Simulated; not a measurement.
# InF3 (R-3c):V_F, thermodynamic levels from a 64-atom cell

Charge states of V_F in InF3 (R-3c), set against the band edges. Model: a cell of 64 host atoms with 1 F taken out.

Program: an electronic-structure code. Level of theory: place-levels on PBEsol runs: charge-transition levels and formation energies with image-charge correction and potential alignment at the atomic sites. Results are calculated unless marked as measured.

## Step 1: The structure

The cell holds 63 atoms: 16 In and 47 F. Cell: a = 11.500 Å, b = 11.500 Å, c = 11.500 Å, α = 55.9°, β = 55.9°, γ = 55.9°. It derives from InF3 (space group R-3c). Nearest the centre at fractional (0.313, 0.437, 0.625): In56 at 2.08 Å, In10 at 2.08 Å, F35 at 2.93 Å, F11 at 2.93 Å, F12 at 2.93 Å, F18 at 2.93 Å, F46 at 2.95 Å, F14 at 2.95 Å.

As a file:

```xyz
63
Lattice="5.3935 3.1140 9.6680 -5.3935 3.1140 9.6680 0.0000 -6.2279 9.6680" Properties=species:S:1:pos:R:3 pbc="T T T"
In    0.0000    0.0000    0.0000
In    0.0000    0.0000    7.2510
F     1.6810   -0.2024    8.4595
F    -1.0158   -1.3546    8.4595
F     0.6652   -1.5570    6.0425
F     1.0158    1.3546    6.0425
F    -1.6810    0.2024    6.0425
F    -0.6652    1.5570    8.4595
In    0.0000   -3.1140    4.8340
In    0.0000   -3.1140   12.0850
F     1.6810   -3.3163   13.2935
F    -1.0158   -4.4686   13.2935
F     0.6652   -4.6709   10.8765
F     1.0158   -1.7594   10.8765
F    -1.6810   -2.9116   10.8765
In   -2.6968    1.5570    4.8340
In   -2.6968    1.5570   12.0850
F    -1.0158    1.3546   13.2935
F    -3.7125    0.2024   13.2935
F    -2.0315    0.0000   10.8765
F    -1.6810    2.9116   10.8765
F    -4.3778    1.7594   10.8765
F    -3.3620    3.1140   13.2935
In   -2.6968   -1.5570    9.6680
In   -2.6968   -1.5570   16.9190
F    -1.0158   -1.7594   18.1275
F    -3.7125   -2.9116   18.1275
F    -2.0315   -3.1140   15.7105
F    -1.6810   -0.2024   15.7105
F    -4.3778   -1.3546   15.7105
F    -3.3620    0.0000   18.1275
In    2.6968    1.5570    4.8340
In    2.6968    1.5570   12.0850
F     4.3778    1.3546   13.2935
F     1.6810    0.2024   13.2935
F     3.3620    0.0000   10.8765
F     3.7125    2.9116   10.8765
F     1.0158    1.7594   10.8765
F     2.0315    3.1140   13.2935
In    2.6968   -1.5570    9.6680
In    2.6968   -1.5570   16.9190
F     4.3778   -1.7594   18.1275
F     1.6810   -2.9116   18.1275
F     3.3620   -3.1140   15.7105
F     3.7125   -0.2024   15.7105
F     1.0158   -1.3546   15.7105
F     2.0315    0.0000   18.1275
In    0.0000    3.1140    9.6680
In    0.0000    3.1140   16.9190
F     1.6810    2.9116   18.1275
F    -1.0158    1.7594   18.1275
F     0.6652    1.5570   15.7105
F     1.0158    4.4686   15.7105
F    -1.6810    3.3163   15.7105
F    -0.6652    4.6709   18.1275
In    0.0000    0.0000   14.5020
In    0.0000    0.0000   21.7530
F     1.6810   -0.2024   22.9615
F    -1.0158   -1.3546   22.9615
F     0.6652   -1.5570   20.5445
F     1.0158    1.3546   20.5445
F    -1.6810    0.2024   20.5445
F    -0.6652    1.5570   22.9615
```

Known beforehand: the electronic dielectric constant, (2.34, 2.34, 2.39), and the static one, (6.02, 6.02, 6.89), from a response run on this crystal (DFPT, PBEsol) at that run's own cell.

The cell's shortest repeat is 10.8 Å.

## Step 2: What was run first

A transition level is the Fermi level at which two charge states cost the same, so each charge needs its own total energy, at its own relaxed structure.

Random displacements of about 0.05 Å break the site symmetry at the start, so that the relaxation can reach a distorted minimum if there is one. Forces are taken at one point at (¼, ¼, ¼). The cell holds 1 electron more than the neutral one, with a uniform background that keeps it neutral on the whole.

The sampling was tested on the host first: at the k-points planned (1x1x1 shifted 0.25 0.25 0.25) its energy lies 0.001 eV an atom from the dense-mesh value, under the bound of 0.02 eV set for this test; that bounds the host's error, not the defect's.

One state's input; the others differ in charge, spin, start and seed, and in occupations where the table says so.

Contents of qm1.relax/input.yaml:

```yaml
crystal:
  lattice:
    - [2.69676968, 1.5569807, 4.83400228]
    - [-2.69676968, 1.5569807, 4.83400228]
    - [0.0, -3.1139614, 4.83400228]
  atoms:
    - { symbol: In, position: [0.0, 0.0, 0.0] }
    - { symbol: In, position: [0.5, 0.5, 0.5] }
    - { symbol: F, position: [0.87334068, 0.25, 0.62665932] }
    - { symbol: F, position: [0.25, 0.62665932, 0.87334068] }
    - { symbol: F, position: [0.37334068, 0.12665932, 0.75] }
    - { symbol: F, position: [0.75, 0.37334068, 0.12665932] }
    - { symbol: F, position: [0.12665932, 0.75, 0.37334068] }
    - { symbol: F, position: [0.62665932, 0.87334068, 0.25] }
  supercell: [2, 2, 2]
  defects: [{ vacancy: 15 }]
total_charge: -1
basis:
  ecutwfc: 420
  xc_grid: 2
hamiltonian:
  xc: pbesol
kpoints:
  mp_grid: { grid: [1, 1, 1], shift: [0.25, 0.25, 0.25] }
scf:
  occupations: { method: fixed }
  max_iter: 80
output:
  forces: true
  charged_corrections: { epsilon: [2.34, 2.34, 2.39], static_epsilon: [6.02, 6.02, 6.89] }
relax:
  f_tol: 0.02
  max_steps: 80
  random_displacement: { amplitude: 0.05, seed: 9568 }
checkpoint:
  write: "../qm1.relax.run"
  compress: false
  write_wavefunctions: true
  write_every: 100000
```

On the command line:

```sh
> dft run input.yaml --threads 4 --pin off --max-ram 7536MiB --backend cpu --events-out ev --progress --plain --runs-dir out
```

The relaxed structure is kept and the sampling changed to a 2×2×2 shifted mesh.

The run of this state that the levels use, under PBEsol:

Contents of qm1.point/input.yaml:

```yaml
crystal:
  checkpoint: "../qm1.relax.run"
  host: checkpoint
total_charge: -1
basis:
  ecutwfc: 420
  xc_grid: 2
hamiltonian:
  xc: pbesol
kpoints:
  mp_grid: { grid: [2, 2, 2], shift: [0.5, 0.5, 0.5] }
scf:
  occupations: { method: fermi_dirac, width: 0.01 }
  max_iter: 80
output:
  forces: true
  eigenvalues: true
  charged_corrections:
    epsilon: [2.34, 2.34, 2.39]
    static_epsilon: [6.02, 6.02, 6.89]
    defect_position: [0.31333, 0.43667, 0.625]
  eigenstates: { localisation: true }
  populations: true
  band_densities: [{ bands: [v1, v1] }, { bands: [c1, c1] }]
  write_density: true
  write_potential: true
  volumetric_format: npy
  elf: true
checkpoint:
  read: "../qm1.relax.run"
  write: "../qm1.point.run"
  compress: false
  write_wavefunctions: false
  write_every: 100000
```

Relaxations under PBEsol at one point at (¼, ¼, ¼); times on 4 threads of Arm Neoverse V1, shared host:

| charge | moment (μB) | occupations | outcome | steps | largest displacement against the far atoms (Å) | time |
| --- | --- | --- | --- | --- | --- | --- |
| −1 | 0 | fixed | converged | 8 | 0.50 | 2.1 min |
| 0 | 1 | fixed | converged | 6 | 0.24 | 3.5 min |
| +1 | 0 | fixed | converged | 6 | 0.32 | 1.7 min |

Single points under PBEsol at a 2×2×2 shifted mesh; times on 4 threads of Arm Neoverse V1, shared host:

| charge | moment (μB) | occupations | outcome | time |
| --- | --- | --- | --- | --- |
| −1 | 0 | fermi-dirac | converged | 1.8 min |
| 0 | 1 | fermi-dirac | converged | 4.3 min |
| +1 | 0 | fermi-dirac | converged | 95 s |

Distances (Å) from the ideal centre to the nearest atoms after relaxation with PBEsol:

| charge | moment (μB) | 1. | 2. | 3. | 4. | 5. | 6. |
| --- | --- | --- | --- | --- | --- | --- | --- |
| −1 | 0 | In 1.60 | In 1.62 | F 2.79 | F 2.80 | F 2.84 | F 2.84 |
| 0 | 1 | In 2.30 | In 2.31 | F 2.82 | F 2.82 | F 2.84 | F 2.84 |
| +1 | 0 | In 2.39 | In 2.40 | F 2.80 | F 2.81 | F 2.83 | F 2.83 |

## Step 3: Levels against the band edges, PBEsol

A charged cell interacts with its images and the background, and its potential has another zero than the host's. place-levels removes the first by a point-charge model, screened by the static dielectric constant since the ions have relaxed around the charge, and the second by comparing potentials at atoms far from the defect.

The host is a run of the defect-free crystal in the same cutoffs, grids and k-points, so that basis and sampling errors cancel in part in the differences. The host is run in a cell of 8 atoms on a matching mesh. Its band edges are searched through the zone by a band path, so the gap is smaller than, or equal to, that on the mesh. Chemical potentials are energies per atom of F (F2 molecule), run with the same functional and cutoff.

Contents of levels.point.yaml:

```yaml
host:
  run: host.point.run
states: [qm1.point.run, q0_M1.point.run, qp1.point.run]
geometry_from:
  qm1.point.run: qm1.relax.run
  q0_M1.point.run: q0_M1.relax.run
  qp1.point.run: qp1.relax.run
  host.point.run: host.relax.run
chemical_potentials:
  F:
    energy: -797.642924
    dataset: <sha256 of the dataset>
epsilon: [2.34, 2.34, 2.39]
static_epsilon: [6.02, 6.02, 6.89]
vertical:
  - { from: qm1.point.run, to: qm1.point_neutral.run }
  - { from: qp1.point.run, to: qp1.point_neutral.run }
```

On the command line:

```sh
> dft place-levels levels.point.yaml -- --threads 4 --pin off --max-ram 7536MiB
```

Numbers of over 12 decimals in the logs are rounded to 6 here.

The program printed:

```text
[... repeated set-up lines and file paths are left out, and long positions are rounded to six places ...]
(+1/0) 4.219 eV above the valence edge, in the conduction band; not on the lower envelope
(0/-1) 3.632 eV above the valence edge, 0.542 eV under the conduction edge; not on the lower envelope
(+1/-1) 3.925 eV above the valence edge, 0.248 eV under the conduction edge: charges between them are lowest nowhere
formation energy of charge +1: +0.662 eV with the Fermi level at the valence edge
formation energy of charge 0: +4.881 eV with the Fermi level at the valence edge
formation energy of charge -1: +8.513 eV with the Fermi level at the valence edge
vertical -1 to 0: no energy, since no alignment is typed
  the change from vertical[0].from (qm1.point.run) to vertical[0].to (qm1.point_neutral.run): by its potential at epsilon [2.34, 2.34, 2.39] it stands at 0.368 0.382 0.625, with an rms radius of about 2.3 Å (1.3 1.3 1.3 Å across the planes of the cell's [...]
vertical +1 to 0: no energy, since no alignment is typed
  the change from vertical[1].from (qp1.point.run) to vertical[1].to (qp1.point_neutral.run): by its potential at epsilon [2.34, 2.34, 2.39] it stands at 0.379 0.370 0.626, with an rms radius of about 4.7 Å (2.7 2.7 2.7 Å across the planes of the cell's [...]
  edges by pbesol, gap 4.173 eV; the host is sampled to repeats of 21.57 Å
  the defect's cells are sampled to repeats of 21.57 Å, like sampling
  charge +1: -126055.8251 eV with its correction of +0.213 eV, at epsilon [6.02, 6.02, 6.89], aligned at sites: -0.1205 eV, mean over 25 atomic sites at or beyond 5.39 Å from the defect at [0.3133, 0.4367, 0.6250], with +0.000000 for the charge's moments and [...]
  charge 0: +0.000 eV for its dipole among its images, +0.000 omitted
  charge -1: -126046.1584 eV with its correction of +0.341 eV, at epsilon [6.02, 6.02, 6.89], aligned at sites: -0.0075 eV, mean over 25 atomic sites at or beyond 5.39 Å from the defect at [0.3133, 0.4367, 0.6250], with +0.000000 for the charge's moments and [...]
  of states[2] (qp1.point.run): it parts from the run at its places by a charge that spreads by about 2.7 Å along one vector (1.5 Å or more is wide), by its potential at epsilon [2.34, 2.34, 2.39], taken for that of held ions (one typed too small widens it), [...]
  of states[1] (q0_M1.point.run): its displacements don't fall off away from the defect: farther atoms stand 0.055 Å off the host's places. [...]
  of states[0] (qm1.point.run): its alignment with the host at atomic sites is doubtful: the mean over the far sites moves by -0.0861 eV from their farther parts to their nearer, more than 0.05 eV. [...]
  of vertical[0].from (qm1.point.run): its displacements don't fall off away from the defect: farther atoms stand 0.088 Å off the host's places. [...]
  of vertical[0].to (qm1.point_neutral.run): its displacements don't fall off away from the defect: farther atoms stand 0.088 Å off the host's places. [...]
  of vertical[1].from (qp1.point.run): its displacements don't fall off away from the defect: farther atoms stand 0.072 Å off the host's places. [...]
  of vertical[1].to (qp1.point_neutral.run): its displacements don't fall off away from the defect: farther atoms stand 0.072 Å off the host's places. [...]
```

Elapsed: 0.35 s, on 4 threads of Arm Neoverse V1, shared host.

Under PBEsol the gap is 4.17 eV, (+1/0) 4.22 (outside the gap), (0/−1) 3.63 eV; the steps are inverted, so the lowest state changes at (+1/−1) 3.93 eV.

Levels between the charges placed, in eV above the valence top:

|  | gap (eV) | (+1/0) | (0/−1) |
| --- | --- | --- | --- |
| PBEsol | 4.17 | 4.22 | 3.63 |

Corrections by state:

| charge | moment (μB) | image terms and alignment (eV) | band filling (eV) | ε used | over the lowest of its charge, as the program ranks them, band filling apart (eV) |
| --- | --- | --- | --- | --- | --- |
| +1 | 0.0 | 0.213 | - | principal values (6.02, 6.02, 6.89) | 0.000 |
| 0 | 1.0 | 0.000 | - | - | 0.000 |
| −1 | 0.0 | 0.341 | - | principal values (6.02, 6.02, 6.89) | 0.000 |

The charged structures listed were also run neutral, and place-levels reads from each pair, by the potential or the spins, how wide the charge is by which they differ; that can be the carrier of either run.

| charge | rms radius (Å) | spread where it is widest against the cell (Å) | wide from (Å) | reading |
| --- | --- | --- | --- | --- |
| +1 | 4.7 | 2.73 | 1.54 | wide |
| −1 | 2.3 | 1.34 | 1.54 | narrow |

The neutral runs of these pairs need not share the spin of the lowest neutral state, and very wide values only mean spread over the cell.

From the program's caveats on the states, each cut to its opening words:

- charge +1: it parts from the run at its places by a charge that spreads by about 2.7 Å along one vector (1.5 Å or more is wide), by its potential at epsilon [2.34, 2.34, [...]
- charge +1: its alignment with the host at atomic sites is doubtful: the mean over the far sites moves by +0.0537 eV from their farther parts to their nearer, more than [...]
- charge +1: its displacements don't fall off away from the defect: farther atoms stand 0.072 Å off the host's places
- charge 0 (1 μB): its displacements don't fall off away from the defect: farther atoms stand 0.055 Å off the host's places
- charge 0 (1 μB): its moments are held at its close (magnetization.spin_locking), by a field of 0.183 eV a Bohr magneton, and its energy and levels are of the state that this [...]
- charge −1: its alignment with the host at atomic sites is doubtful: the mean over the far sites moves by -0.0861 eV from their farther parts to their nearer, more than [...]
- charge −1: its displacements don't fall off away from the defect: farther atoms stand 0.088 Å off the host's places

Chemical potentials of the elements' reference phases, run alike. Formation energy by charge state (elemental references; gap 4.17 eV):

| charge | at valence top (eV) | at conduction bottom (eV) | correction included (eV) |
| --- | --- | --- | --- |
| +1 | 0.66 | 4.84 | 0.21 |
| 0 | 4.88 | 4.88 | 0.00 |
| −1 | 8.51 | 4.34 | 0.34 |

```json
{"Fermi level (eV)": "0.00", "lowest formation energy (eV)": "0.66"}
{"Fermi level (eV)": "0.38", "lowest formation energy (eV)": "1.04"}
{"Fermi level (eV)": "0.76", "lowest formation energy (eV)": "1.42"}
{"Fermi level (eV)": "1.14", "lowest formation energy (eV)": "1.80"}
{"Fermi level (eV)": "1.52", "lowest formation energy (eV)": "2.18"}
{"Fermi level (eV)": "1.90", "lowest formation energy (eV)": "2.56"}
{"Fermi level (eV)": "2.28", "lowest formation energy (eV)": "2.94"}
{"Fermi level (eV)": "2.66", "lowest formation energy (eV)": "3.32"}
{"Fermi level (eV)": "3.04", "lowest formation energy (eV)": "3.70"}
{"Fermi level (eV)": "3.42", "lowest formation energy (eV)": "4.08"}
{"Fermi level (eV)": "3.79", "lowest formation energy (eV)": "4.46"}
{"Fermi level (eV)": "4.17", "lowest formation energy (eV)": "4.34"}
```

## Step 4: The same at the relaxations' own k-points

The relaxations' own energies give the levels at their sampling, for comparison.

Contents of levels.relax_mesh.yaml:

```yaml
host:
  run: host.relax.run
states: [qm1.relax.run, q0_M1.relax.run, qp1.relax.run]
chemical_potentials:
  F:
    energy: -797.642924
    dataset: <sha256 of the dataset>
```

On the command line:

```sh
> dft place-levels levels.relax_mesh.yaml -- --threads 4 --pin off --max-ram 7536MiB
```

The program printed:

```text
[...]
formation energy of charge +1: +0.663 eV with the Fermi level at the valence edge
formation energy of charge 0: +4.547 eV with the Fermi level at the valence edge
formation energy of charge -1: +8.397 eV with the Fermi level at the valence edge
  edges by pbesol, gap 4.172 eV; the host is sampled to repeats of 10.79 Å
[... the lines on each state left out ...]
```

It took 0.12 s on 4 threads.

Levels between neighbouring charges, in eV above the valence top:

|  | gap (eV) | (+1/0) | (0/−1) |
| --- | --- | --- | --- |
| one point at (¼, ¼, ¼) | 4.17 | 3.88 | 3.85 |
| a 2×2×2 shifted mesh | 4.17 | 4.22 | 3.63 |

Going from one point at (¼, ¼, ¼) to a 2×2×2 shifted mesh moves the levels that carry no band-filling term by up to 0.33 eV and formation energies against the elements by up to 0.33 eV.

## Step 5: Levels against the band edges, r2SCAN

r2SCAN on the same structure is run to see how far the result rests on the functional, though not on the errors that semilocal functionals share; the sampling changes too, to one point at (¼, ¼, ¼), so differences hold both changes.

Contents of qm1.r2scan/input.yaml:

```yaml
crystal:
  checkpoint: "../qm1.relax.run"
  host: checkpoint
total_charge: -1
basis:
  ecutwfc: 500
  xc_grid: 2
hamiltonian:
  xc: r2scan
kpoints:
  mp_grid: { grid: [1, 1, 1], shift: [0.25, 0.25, 0.25] }
scf:
  occupations: { method: fermi_dirac, width: 0.01 }
  max_iter: 80
output:
  forces: true
  eigenvalues: true
  charged_corrections:
    epsilon: [2.34, 2.34, 2.39]
    static_epsilon: [6.02, 6.02, 6.89]
    defect_position: [0.31333, 0.43667, 0.625]
checkpoint:
  write: "../qm1.r2scan.run"
  compress: false
  write_wavefunctions: false
  write_every: 100000
```

Run time: 41 s. Hardware: 4 threads; peak memory 2.7 GiB.

Contents of levels.r2scan.yaml:

```yaml
host:
  run: host.r2scan.run
states: [qm1.r2scan.run, q0_M1.r2scan.run, qp1.r2scan.run]
geometry_from:
  qm1.r2scan.run: qm1.relax.run
  q0_M1.r2scan.run: q0_M1.relax.run
  qp1.r2scan.run: qp1.relax.run
  host.r2scan.run: host.relax.run
chemical_potentials:
  F:
    energy: -806.855705
    dataset: <sha256 of the dataset>
```

On the command line:

```sh
> dft place-levels levels.r2scan.yaml -- --threads 4 --pin off --max-ram 7536MiB
```

The program printed:

```text
[...]
formation energy of charge +1: +0.672 eV with the Fermi level at the valence edge
formation energy of charge 0: +5.390 eV with the Fermi level at the valence edge
formation energy of charge -1: +9.500 eV with the Fermi level at the valence edge
  edges by r2scan, gap 5.096 eV; the host is sampled to repeats of 10.79 Å
[... the lines on each state left out ...]
```

The job ended after 0.2 s (4 threads).

Under r2SCAN the gap is 5.10 eV, (+1/0) 4.72, (0/−1) 4.11 eV; the steps are inverted, so the lowest state changes at (+1/−1) 4.41 eV.

## Step 6: The ladder

Levels between neighbouring charges, in eV above each run's own valence top:

|  | gap (eV) | (+1/0) | (0/−1) | CPU time a state at this stage (restarts are quicker than cold starts) |
| --- | --- | --- | --- | --- |
| PBEsol, 2×2×2 shifted mesh | 4.17 | 4.22 | 3.63 | 9.9 min |
| r2SCAN on PBEsol structures, (¼, ¼, ¼) | 5.10 | 4.72 | 4.11 | 4.4 min |

## Step 7: What came out

```
gap of the host                                                             : 4.17 eV (PBEsol)
level (plus 1/0)                                                            : 4.22 eV above the valence top, past the conduction bottom, not a change between lowest states
level (0/minus 1)                                                           : 3.63 eV above the valence top, not a change between lowest states
level (plus 1/minus 1)                                                      : 3.93 eV above the valence top
lowest of the charges placed, just above the valence top (0.02 eV)          : +1
lowest of the charges placed, just below the conduction bottom (0.02 eV)    : −1
lowest formation energy at mid-gap of the charges run, elemental references : 2.75 eV
```

**Reading.** Of the charges placed (−1, 0 and +1), the lowest changes at 3.93 eV (+1/−1) above the valence top, in a gap of 4.17 eV. (+1/−1) passes over charge 0, which lies 0.29 eV above the two there; a lower structure or spin state of it, if missed, would change that. Charges above +1 and below −1 were not placed, so these runs say nothing of levels that involve them. States placed: +1 at 0 μB; 0 at 1 μB; −1 at 0 μB. Other spin states or structures, where not listed, weren't placed. Going from one point at (¼, ¼, ¼) to a 2×2×2 shifted mesh moves the levels that carry no band-filling term by up to 0.33 eV and formation energies against the elements by up to 0.33 eV. The program doubts the alignment of potentials for at least one state, a sign that the cell is small. Keep in mind: PBEsol makes the gap too small and tends to spread out bound carriers; where a gas molecule sets a chemical potential or the host's formation energy, its binding is uncorrected; spin–orbit coupling, which can matter with heavy atoms, is left out; force components of up to 0.18 eV/Å remain in a run at the final settings.

[Logs are printed without paths, hosts, clocks, repeated set-up lines and the standing remarks that a program may print on its own settings, such as how far it seeks lower states.]

[Hosts, paths, dates, database ids (printed as entryN), source tags and the programs' standing remarks are cut or masked in the printed files.]

[Where a table of states has a column of steps, it counts the stored structures, which are thinned; the runs took as many ionic steps or more.]

[A defect's name tells the site on which it was built; relaxed atoms can leave that site.]

[For some hosts the program warned that the k-mesh of the response run may be too coarse for force constants and the static dielectric constant; such warnings are not shown here.]
